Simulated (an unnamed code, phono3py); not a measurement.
# Phonon transport in PbSe (Clausthalite, Fm-3m)

Wanted: κ(T), lifetimes and mean free paths for PbSe (Clausthalite).

Experimental results on record:
- thermal conductivity 2 W/m/K near room temperature (given in “Combining the AFLOW GIBBS and Elastic Libraries to efficiently and robustly screen thermo-mechanical properties of solids”, 2017, arXiv:1611.05714)
- thermal conductivity 2 W/m/K near room temperature (given in “Predicting the lattice thermal conductivity of solids by solving the Boltzmann transport equation: AFLOW - AAPL an automated, accurate and efficient framework”, 2017, arXiv:1611.05481)

Calculated with the unnamed code; DFT LDA, scalar-relativistic, plane waves, PAW.

### 1. The starting structure

It takes space group Fm-3m (No. 225, cubic). The conventional cell has a = 6.121 Å, b = 6.121 Å, c = 6.121 Å, α = 90.00°, β = 90.00°, γ = 90.00°. Pb has 6 Se at 3.06 Å nearest. Nearest to Se lie 6 Pb at 3.06 Å. Farther neighbours and most contacts between anions are not listed.

### 2. Probe on a coarse mesh

A cheap single point shows whether the cell is a metal or an insulator and how far it is from rest; that sets the k-mesh and the occupations of what follows.

input.yaml reads:

```yaml
crystal:
  lattice:
    - [0.0, 3.06065, 3.06065]
    - [3.06065, 0.0, 3.06065]
    - [3.06065, 3.06065, 0.0]
  atoms:
    - { symbol: Pb, position: [0.0, 0.0, 0.0] }
    - { symbol: Se, position: [0.5, 0.5, 0.5] }
kpoints:
  mp_grid: { grid: [6, 6, 6] }
hamiltonian:
  xc: lda
scf:
  occupations: { method: gaussian, width: 0.1 }
  lower_state_search: "off"
output:
  forces: true
  stress: true
  eigenvalues: true
```

Run with:

```
> dft run input.yaml --threads 4 --pin off --max-ram 16384MiB --backend cpu --events-out ev --progress --plain --runs-dir out
```

Numbers of over 12 decimals in the logs are rounded to 6 here.

The program printed:

```text
Engine: dft, aarch64-unknown-linux-gnu
Pseudopotentials: kind: paw
Pseudopotential: Pb, paw, valence charge 14, recommended cutoff 420 eV (normal), Pb.paw
Pseudopotential: Se, paw, valence charge 16, recommended cutoff 420 eV (normal), Se.paw
Functional definition: SPW92
  exchange = slater_x
  correlation = pw_c
Crystal: 2 atoms, lattice volume = 57.342 Å³
Basis set: ecut = 420 eV, 1139 PW (Γ)
Bands: 19, of which v1, the nominal top of the filled ones, is band 15 counted from 1 (14 counted from 0)
Symmetry: 48 space group operations
Space group: Fm-3m (ITA 225), of the structure as read, at distance tolerance 3.9e-5 Å
k-points: 16 of 216
Non-local potential: Pb, projectors of the file, l = 0: 2, l = 1: 2, l = 2: 2, l = 3: 2
Non-local potential: Se, projectors of the file, l = 0: 2, l = 1: 2, l = 2: 3, l = 3: 1
PAW form: soft (Blöchl's): semilocal exchange-correlation on the pseudo side does not see the compensation charge
PAW frozen core: Pb, regenerated for the run's functional, and the local potential with it (the file was generated under x = pbe(κ = 0.804, μ = 0.219515), c = pbe(β = 0.066725))
PAW frozen core: Se, regenerated for the run's functional, and the local potential with it (the file was generated under x = pbe(κ = 0.804, μ = 0.219515), c = pbe(β = 0.066725))
PAW one-centre angular grid: Pb, 590 points (default); XC on 64 Gauss nodes
PAW one-centre angular grid: Se, 590 points (default); XC on 64 Gauss nodes
Initial density: superposition of atomic densities (neutral atoms: chi_scale 0, normalization atom), corrected by the library's trained network
Initial wavefunctions: pseudopotential atomic-orbital guess
Functional: x = slater, c = lda
SCF iter   1: F=—  HF=-16986.650127 eV  |F-HF|=—  |Δ(HF+E_count)|=         —  Δρ=4.20e-3  dr2=7.98e-3  ethr=1.77e-3  ⟨swp⟩=5.9  Hψ=1449  notcnv=0
preconditioner: auto → none  [insulator: Δε(μ)=0.160 eV  Ē_g=15.182 eV  σ=0.100 eV  W_gap=0.74  n_scr=14 (ndim 8)  ℏωp=21.9 eV  f_vac=0.019  D(μ)=0.22/eV (n_scr^D=0)  ε∞_Penn≈3.1]
SCF iter   2: F=—  HF=-16986.646477 eV  |F-HF|=—  |Δ(HF+E_count)|=   3.65e-3  Δρ=2.06e-3  dr2=1.27e-3  ethr=2.66e-5  ⟨swp⟩=2.2  Hψ=552  notcnv=0
SCF iter   3: F=—  HF=-16986.646201 eV  |F-HF|=—  |Δ(HF+E_count)|=   2.76e-4  Δρ=6.13e-4  dr2=3.57e-4  ethr=4.25e-6  ⟨swp⟩=2.0  Hψ=464  notcnv=0
SCF iter   4: F=—  HF=-16986.646089 eV  |F-HF|=—  |Δ(HF+E_count)|=   1.12e-4  Δρ=1.73e-4  dr2=7.77e-6  ethr=1.19e-6  ⟨swp⟩=2.1  Hψ=525  notcnv=0
SCF iter   5: F=—  HF=-16986.646086 eV  |F-HF|=—  |Δ(HF+E_count)|=   3.18e-6  Δρ=2.53e-5  dr2=4.16e-7  ethr=2.59e-8  ⟨swp⟩=2.0  Hψ=545  notcnv=0
SCF iter   6: F=-16986.646085 eV  HF=-16986.646085 eV  |F-HF|=2.06e-8  |Δ(HF+E_count)|=   3.68e-7  Δρ=7.29e-6  dr2=3.02e-8  ethr=3.33e-10  ⟨swp⟩=5.8  Hψ=1407  notcnv=0
SCF 1 converged in 6 iterations: F = -16986.646085 eV  dr2 = 3.02e-8
  greatest PAW one-centre occupation: 1.000 electrons in one spin orbital (limit 2), on the Se atom at site 1 (counted from 0), in its partial waves of l = 2
SCF converged after 6 iterations
Free energy (F): -16986.646085 eV
Harris-Foulkes:  -16986.646085 eV  (|F-HF|=2.06e-8)
Internal energy: -16986.645200 eV  (E = F + TS)
E sigma→0 (E₀):  -16986.645643 eV
Entropy (-TS):   -0.000885 eV (-0.443 meV/atom)
Fermi energy:    8.750123 eV
--- Per-component energies (eV) ---
  E_band       = -436.715502
  E_kinetic    = 406.902276
  E_local      = -3539.821135  (includes V_loc(G=0)·N_el)
  E_nonlocal   = -235.206165
  E_hartree    = 1641.820821
  E_xc         = -323.271505
  E_vxc        = -232.570979  (∫ρ·V_xc dr)
  E_paw        = -11927.501366  (= ΣΔE_a)
  E_vpaw       = -119.669742  (= ΣTr[D̂ρ^β])
  E_aug_tail   = -0.000515  (compensation charges beyond the density's cutoff)
  E_ewald      = -3011.707258
  E_core_change = 2.139649  (= ΣΔE_core)
  E_smearing   = -0.000885  (= −TS)
  E_closure    = 0.000000  (closes the sum)
  Σ components = -16986.646085   (vs F -16986.646085, Δ=0.00e0)
--- Forces (eV/Å), atoms counted from 1 ---
  atom   1  Pb    -0.00000000     0.00000000     0.00000000
  atom   2  Se     0.00000000    -0.00000000    -0.00000000
  max |Σ_I F_I| component: 2.27e-29 eV/Å
--- Stress (GPa, compression-positive) ---
       -2.187147      -0.000000       0.000000
        0.000000      -2.187147      -0.000000
        0.000000       0.000000      -2.187147
  P = ⅓ Tr σ = -2.1871 GPa (-21.871 kbar)
--- Band table (eV; the first three rows and the last of 16) ---
  k-point 0: bands = [... 11 lower, 2.2381, 6.8179, 6.8179, 6.8179, 13.2790, 13.2790, 13.2790, 15.1858]
  k-point 1: bands = [... 11 lower, 1.6028, 6.8927, 6.8927, 7.2438, 11.7065, 12.2518, 12.2518, 14.9320]
  k-point 2: bands = [... 11 lower, 0.4188, 7.0960, 7.0960, 7.9660, 9.9229, 10.8791, 10.8791, 15.6782]
  k-point 15: bands = [... 11 lower, 0.6983, 4.0345, 4.8956, 7.0421, 11.5419, 12.9951, 14.0789, 15.1407]
```

The job ended after 1 s (4 threads of Arm Neoverse V1, shared host; peak memory 0.31 GiB; 1.8 s of CPU time).

Numbers from this step:

| Quantity | Value |
| --- | --- |
| pressure | -2.187 GPa |
| volume per atom | 28.67 Å³/atom |
| gap on the k-mesh | 0.1853 eV |

The start is under -2.2 GPa at this level and looks like an insulator or semiconductor on this mesh.

### 3. Relaxation

Phonons are second derivatives about a minimum, so cell and atoms are relaxed first, inside the symmetry of the start.

input.yaml, the sections that differ from step 2:

```yaml
kpoints:
  mp_grid: { grid: [10, 10, 10] }
scf:
  occupations: { method: gaussian, width: 0.01 }
  lower_state_search: "off"
output:
  forces: true
  stress: true
  eigenvalues: true
  write_density: true
  write_potential: true
  elf: true
  volumetric_format: npy
relax:
  adjacent_minimum: "off"
  f_tol: 0.005
  max_steps: 80
  cell: { stress_tol: 0.05 }
# crystal, hamiltonian: as in step 2
```

The program printed:

```text
[...]
Crystal: 2 atoms, lattice volume = 57.342 Å³
Basis set: ecut = 420 eV, 1139 PW (Γ)
Bands: 19, of which v1, the nominal top of the filled ones, is band 15 counted from 1 (14 counted from 0)
Symmetry: 48 space group operations
[...]
k-points: 47 of 1000
[...]
SCF iter   1: F=—  HF=-16986.644855 eV  |F-HF|=—  |Δ(HF+E_count)|=         —  Δρ=4.17e-3  dr2=7.03e-3  ethr=1.77e-3  ⟨swp⟩=6.4  Hψ=4300  notcnv=0
[...]
SCF iter   6: F=-16986.641430 eV  HF=-16986.641430 eV  |F-HF|=5.95e-8  |Δ(HF+E_count)|=   4.97e-7  Δρ=9.67e-6  dr2=6.27e-8  ethr=3.33e-10  ⟨swp⟩=9.2  Hψ=6740  notcnv=0
SCF 1 converged in 6 iterations: F = -16986.641430 eV  dr2 = 6.27e-8
  Residual-converged pass: ⟨swp⟩=1.0  Hψ=1081  notcnv=0  max |occ|·‖R‖ = 7.0e-9 eV (tolerance 1.0e-8 eV)  dr2=6.27e-8  dr2_onsite=2.84e-8  max |Δocc| = 4.8e-47
[...]
relax step   1: F+E_penalty+E_count = -16986.64143031 eV  Δ(F+E_penalty+E_count) = +0.000e0 eV  max|allowed force component| = 1.035e-30 eV/Å  Δτ_max = 0.0000 Å  P = -2.097 GPa  Ω = 57.342 Å³  (6 SCF iters, dr2 threshold 1.00e-7 eV, accepted)
Crystal: 2 atoms, lattice volume = 54.004 Å³
Basis set: ecut = 420 eV, 1067 PW (Γ)
[...]
iter 1 solved again at ethr=4.70e-6 eV; its pass at ethr=3.10e-3 eV (dr2=1.41e-3 eV) is discarded
[...]
SCF iter   6: F=-16986.652605 eV  HF=-16986.652605 eV  |F-HF|=2.47e-10  |Δ(HF+E_count)|=   4.47e-9  Δρ=5.63e-7  dr2=1.65e-10  ethr=1.02e-11  ⟨swp⟩=5.1  Hψ=4919  notcnv=0
SCF 2 converged in 6 iterations: F = -16986.652605 eV  dr2 = 1.65e-10
relax step   2: F+E_penalty+E_count = -16986.65260466 eV  Δ(F+E_penalty+E_count) = -1.117e-2 eV  max|allowed force component| = 3.418e-30 eV/Å  Δτ_max = 0.0000 Å  P = +1.192 GPa  Ω = 54.004 Å³  energy of the carried Pulay correction = +4.991e-4 eV  (6 SCF iters, dr2 threshold 2.00e-7 eV, accepted)
Crystal: 2 atoms, lattice volume = 55.167 Å³
[...]
SCF iter   4: F=-16986.656667 eV  HF=-16986.656667 eV  |F-HF|=1.18e-8  |Δ(HF+E_count)|=   9.45e-7  Δρ=1.74e-5  dr2=5.98e-8  ethr=6.67e-10  ⟨swp⟩=7.7  Hψ=6383  notcnv=0
SCF 3 converged in 4 iterations: F = -16986.656667 eV  dr2 = 5.98e-8
relax step   3: F+E_penalty+E_count = -16986.65666672 eV  Δ(F+E_penalty+E_count) = -4.062e-3 eV  max|allowed force component| = 6.837e-30 eV/Å  Δτ_max = 0.0000 Å  P = -0.027 GPa  Ω = 55.167 Å³  energy of the carried Pulay correction = +3.194e-4 eV  (4 SCF iters, dr2 threshold 2.00e-7 eV, accepted)
[...]
SCF iter   5: F=-16986.656364 eV  HF=-16986.656364 eV  |F-HF|=0.00e0  |Δ(HF+E_count)|=  7.28e-12  Δρ=2.92e-8  dr2=3.11e-13  ethr=1.00e-12  ⟨swp⟩=5.3  Hψ=3803  notcnv=0
SCF 4 converged in 5 iterations: F = -16986.656364 eV  dr2 = 3.11e-13
relax step   4: F+E_penalty+E_count = -16986.65636356 eV  Δ(F+E_penalty+E_count) = +3.032e-4 eV  max|allowed force component| = 1.499e-29 eV/Å  Δτ_max = 0.0000 Å  P = -0.029 GPa  Ω = 55.167 Å³  stress off target by 2.90e-2 GPa  SCF on the basis re-selected at this cell (its energy is not comparable with the rows above)  (5 SCF iters)
basis re-selected at this cell: Δ(F+E_penalty+E_count) = +3.032e-4 eV, ΔP = -0.002 GPa vs the last step (what re-selecting the basis moved, of the pressure what is left beyond the Pulay correction that the steps carried, after the strain that the cell walked since its last selection, with what the two solves' SCF thresholds leave and, on support functions, any second-order correction that the steps lacked; it is no m [...]
SCF converged after 5 iterations
Free energy (F): -16986.656364 eV
[...]
Internal energy: -16986.656363 eV  (E = F + TS)
E sigma→0 (E₀):  -16986.656364 eV
Entropy (-TS):   -0.000000 eV (-0.000 meV/atom)
Fermi energy:    9.365024 eV
[...]
--- Stress (GPa, compression-positive) ---
       -0.028983      -0.000000      -0.000000
       -0.000000      -0.028983      -0.000000
       -0.000000      -0.000000      -0.028983
  P = ⅓ Tr σ = -0.0290 GPa (-0.290 kbar)
--- Band table (eV; the first three rows and the last of 47) ---
  k-point 0: bands = [... 11 lower, 2.9446, 7.2877, 7.2877, 7.2877, 14.0079, 14.0079, 14.0079, 15.7487]
  k-point 1: bands = [... 11 lower, 2.6550, 7.3166, 7.3166, 7.4937, 13.2130, 13.5183, 13.5183, 15.5700]
  k-point 2: bands = [... 11 lower, 1.9617, 7.4027, 7.4027, 7.9463, 11.9499, 12.5895, 12.5895, 15.5433]
  k-point 46: bands = [... 11 lower, 1.1121, 4.5216, 5.0755, 8.0656, 11.5645, 13.8270, 14.5916, 16.3104]
--- Relaxed structure (3 steps of the walk, 3 accepted, 1 SCFs on fresh bases) ---
  F+E_penalty+E_count = -16986.65636356 eV   max|allowed force component| = 1.499e-29 eV/Å   (the final SCF, on the basis selected at the relaxed cell)
  cell:  # Å, volume = 55.1674 Å³
    - [0, 3.021465, 3.021465]
    - [3.021465, 0, 3.021465]
    - [3.021465, 3.021465, 0]
  atoms:
    - { symbol: Pb, position: [0, 0, 0] }
    - { symbol: Se, position: [0.500000, 0.500000, 0.500000] }
```

Run time: 3.5 s. Hardware: 4 threads; peak memory 0.39 GiB; 12 s of CPU time.

Relaxation path:

```csv
step,energy less that of the first step (eV),largest force component (eV/Å),pressure (GPa),volume (Å³)
1,0.0000,0.0000,-2.10,57.34
2,-0.0112,0.0000,1.19,54.00
3,-0.0152,0.0000,-0.03,55.17
4*,-0.0149,0.0000,-0.03,55.17
```

Relaxation steps marked * repeat the geometry before them on a plane-wave basis chosen anew for their cell, so energy and pressure can jump there.

The run keeps the 48 symmetry operations that it works with, so distortions that break them were not tested.

```csv
"conventional cell, symmetrised",before,after,change
a (Å),6.121,6.043,-1.3 %
b (Å),6.121,6.043,-1.3 %
c (Å),6.121,6.043,-1.3 %
volume (Å³/atom),28.67,27.58,-3.8 %
```

Final coordinates:

```xyz
2
Lattice="0.0000 3.0215 3.0215 3.0215 0.0000 3.0215 3.0215 3.0215 0.0000" Properties=species:S:1:pos:R:3 pbc="T T T"
Pb    0.0000    0.0000    0.0000
Se    3.0215    3.0215    3.0215
```

Numbers from this step:

* pressure: -0.02898 GPa
* volume per atom: 27.58 Å³/atom
* gap on the k-mesh: 0.05094 eV

Valence density in the ac plane of the conventional cell at fractional y = 0.000, with atoms of Pb and Se within 0.2 Å of it. It is the smooth field of the valence electrons, not physical close to the nuclei.

Values in e/Å³, 9 rows by 16 columns, each cell a mean:
```
 5  3  1  0  0  0  1  8 12  3  1  0  0  0  2  4
 1  0  0  0  0  0  0  0  0  0  0  0  0  0  0  1
 0  0  0  0  0  0  0  0  0  0  0  0  0  0  0  0
 5  2  1  0  0  0  1  3  4  2  1  0  0  0  1  4
27  7  1  0  0  1  3  7  8  4  1  0  0  1  2 17
 2  1  0  0  0  0  1  2  2  1  0  0  0  0  1  2
 0  0  0  0  0  0  0  0  0  0  0  0  0  0  0  0
 1  1  0  0  0  0  0  1  1  1  0  0  0  0  0  1
 7  4  1  0  0  0  2 14 21  5  1  0  0  1  2  6
```
Columns run along a (6.0 Å), rows up along c (6.0 Å), edges of the conventional cell, whose origin can differ from the input's. Atoms in or near the plane, at fractional coordinates: Pb at (0.00, 0.00), Pb at (0.50, 0.50), Se at (0.50, 0.00), Se at (0.00, 0.50).

Electrostatic potential energy in the ac plane of the conventional cell at fractional y = 0.000, with atoms of Pb and Se within 0.2 Å of it. With pseudopotentials it is smooth inside the atoms' cores, unlike the true potential.

Ten even steps from '0' (-32 eV) to '9' (12 eV), each cell a mean:
```
20179855764798501
00589975545899720
46899997678999875
89999999999999998
99999999889999999
68999986457999987
55799850002799854
75589710210589746
86589710320489657
65699830000699755
56899973115899975
89999998778999998
99999999999999999
78999999889999987
13799986557999851
00389965655899600
30179856875698402
```
Columns run along a (6.0 Å; values clipped at the 3rd and 97th percentile), rows up along c (6.0 Å), edges of the conventional cell, whose origin can differ from the input's. Atoms in or near the plane, at fractional coordinates: Pb at (0.00, 0.00), Pb at (0.50, 0.50), Se at (0.50, 0.00), Se at (0.00, 0.50).

ELF in the ac plane of the conventional cell at fractional y = 0.000, with atoms of Pb and Se within 0.2 Å of it. It is the smooth field of the valence electrons, not physical close to the nuclei.

Values, 9 rows by 16 columns, each cell a mean:
```
0.14 0.29 0.39 0.27 0.37 0.70 0.75 0.58 0.51 0.71 0.76 0.54 0.25 0.34 0.36 0.18
0.34 0.32 0.24 0.14 0.18 0.41 0.58 0.66 0.67 0.63 0.50 0.26 0.12 0.19 0.29 0.33
0.54 0.50 0.38 0.19 0.10 0.16 0.25 0.30 0.31 0.28 0.20 0.11 0.12 0.29 0.45 0.53
0.65 0.74 0.73 0.49 0.23 0.32 0.39 0.28 0.24 0.34 0.37 0.24 0.33 0.66 0.77 0.69
0.27 0.61 0.77 0.58 0.28 0.36 0.30 0.06 0.02 0.18 0.39 0.29 0.41 0.73 0.73 0.39
0.74 0.76 0.69 0.43 0.19 0.28 0.37 0.34 0.33 0.38 0.34 0.21 0.29 0.60 0.74 0.74
0.42 0.37 0.27 0.13 0.08 0.16 0.26 0.32 0.33 0.29 0.21 0.11 0.09 0.21 0.34 0.41
0.36 0.36 0.29 0.17 0.23 0.52 0.69 0.74 0.74 0.72 0.61 0.36 0.16 0.24 0.34 0.36
0.06 0.22 0.39 0.28 0.40 0.72 0.74 0.48 0.36 0.64 0.77 0.57 0.27 0.36 0.33 0.10
```
Columns run along a (6.0 Å), rows up along c (6.0 Å), edges of the conventional cell, whose origin can differ from the input's. Atoms in or near the plane, at fractional coordinates: Pb at (0.00, 0.00), Pb at (0.50, 0.50), Se at (0.50, 0.00), Se at (0.00, 0.50).

The relaxation ends with a pressure of -0.03 GPa.

### 4. Tight relaxation

The relaxation is repeated with tighter thresholds on force and stress, since phonons are sensitive to what is left; a change of mesh or smearing in the input moves the cell too.

input.yaml, the sections that differ from step 3:

```yaml
crystal:
  lattice:
    - [0.0, 3.0214651381, 3.0214651381]
    - [3.0214651381, 0.0, 3.0214651381]
    - [3.0214651381, 3.0214651381, 0.0]
  atoms:
    - { symbol: Pb, position: [0.0, 0.0, 0.0] }
    - { symbol: Se, position: [0.5, 0.5, 0.5] }
output:
  forces: true
  stress: true
  eigenvalues: true
relax:
  adjacent_minimum: "off"
  f_tol: 0.001
  max_steps: 60
  cell: { stress_tol: 0.01 }
# kpoints, hamiltonian, scf: as in step 3
```

The program printed:

```text
[...]
Crystal: 2 atoms, lattice volume = 55.167 Å³
Basis set: ecut = 420 eV, 1067 PW (Γ)
Bands: 19, of which v1, the nominal top of the filled ones, is band 15 counted from 1 (14 counted from 0)
Symmetry: 48 space group operations
[...]
k-points: 47 of 1000
[...]
k-point 46: bands = [... 11 lower, 1.1186, 4.5260, 5.0802, 8.0727, 11.5728, 13.8349, 14.6008, 16.3202]
--- Relaxed structure (3 steps of the walk, 3 accepted, 1 SCFs on fresh bases) ---
[...]
cell:  # Å, volume = 55.1402 Å³
    - [0, 3.020967, 3.020967]
    - [3.020967, 0, 3.020967]
    - [3.020967, 3.020967, 0]
  atoms:
    - { symbol: Pb, position: [0, 0, 0] }
    - { symbol: Se, position: [0.5, 0.5, 0.5] }
[key lines of the parts left out:]
SCF converged after 5 iterations
Free energy (F): -16986.656360 eV
Fermi energy:    9.373031 eV
P = ⅓ Tr σ = -0.0002 GPa (-0.002 kbar)
```

The job ended after 3.1 s (4 threads; peak memory 0.39 GiB).

Little changed from the start: no atom moved by 0.005 Å and no cell edge by 0.1 %.

This step gave:

```yaml
pressure: -1.56e-4 GPa
volume_per_atom: 27.57 Å³/atom
gap_on_the_k_mesh: 0.04917 eV
```

The residual pressure is -1.6e-4 GPa, small enough for phonons.

### 5. An input with a fault

This input was changed on purpose, to see how the program answers.

input.yaml reads:

```yaml
crystal:
  lattice:
    - [0.0, 3.020967111, 3.020967111]
    - [3.020967111, 0.0, 3.020967111]
    - [3.020967111, 3.020967111, 0.0]
  atoms:
    - { symbol: Pb, position: [0.0, 0.0, 0.0] }
    - { symbol: Se, position: [0.5, 0.5, 0.5] }
kpoints:
  mp_grid: { grid: [10, 10, 10] }
hamiltonian:
  xc: lda
scf:
  occupations: { method: gaussian, width: 0.01 }
  lower_state_search: "off"
  max_iter: 50
output:
  eigenvalues: true
phonons:
  supercell: [2, 2, 2]
  dielectric: false
  third_order: { supercell: [2, 2, 2], pair_cutoff: "4 eV" }
  lattice_thermal_conductivity:
    qmesh: [9, 9, 9]
    temperatures: [300]
    isotope_mass_variance:
      - { species: Pb, variance: 1.944e-05 }
      - { species: Se, variance: 0.0004628 }
```

The program printed:

```text
Error: YAML parse error: error: line 22 column 53: expected [length], got [energy] (`eV`)
  --> <input>:22:53
   |
20 |   supercell: [2, 2, 2]
21 |   dielectric: false
22 |   third_order: { supercell: [2, 2, 2], pair_cutoff: "4 eV" }
   |                                                     ^ expected [length], got [energy] (`eV`)
23 |   lattice_thermal_conductivity:
24 |     qmesh: [9, 9, 9]
   |
```

It took 0.57 s on 4 threads; peak memory 0.023 GiB.

The input was rejected at the start.

The program's message: “Error: YAML parse error: error: line 22 column 53: expected [length], got [energy] (`eV`)
  --> <input>:22:53
   |
20 |   supercell: [2, 2, 2]
21 |   dielectric: false
22 |   third_order: { supercell: …”

The fault put into the input: a cutoff in a unit of energy.

(Continued in part 2 of 3.)

[Logs are printed without paths, hosts, clocks, repeated set-up lines and the standing remarks that a program may print on its own settings, such as how far it seeks lower states.]

[Hosts, paths, dates, database ids (printed as entryN), source tags and the programs' standing remarks are cut or masked in the printed files.]

[A step with changed settings may run another functional than the one named; its input shows which.]
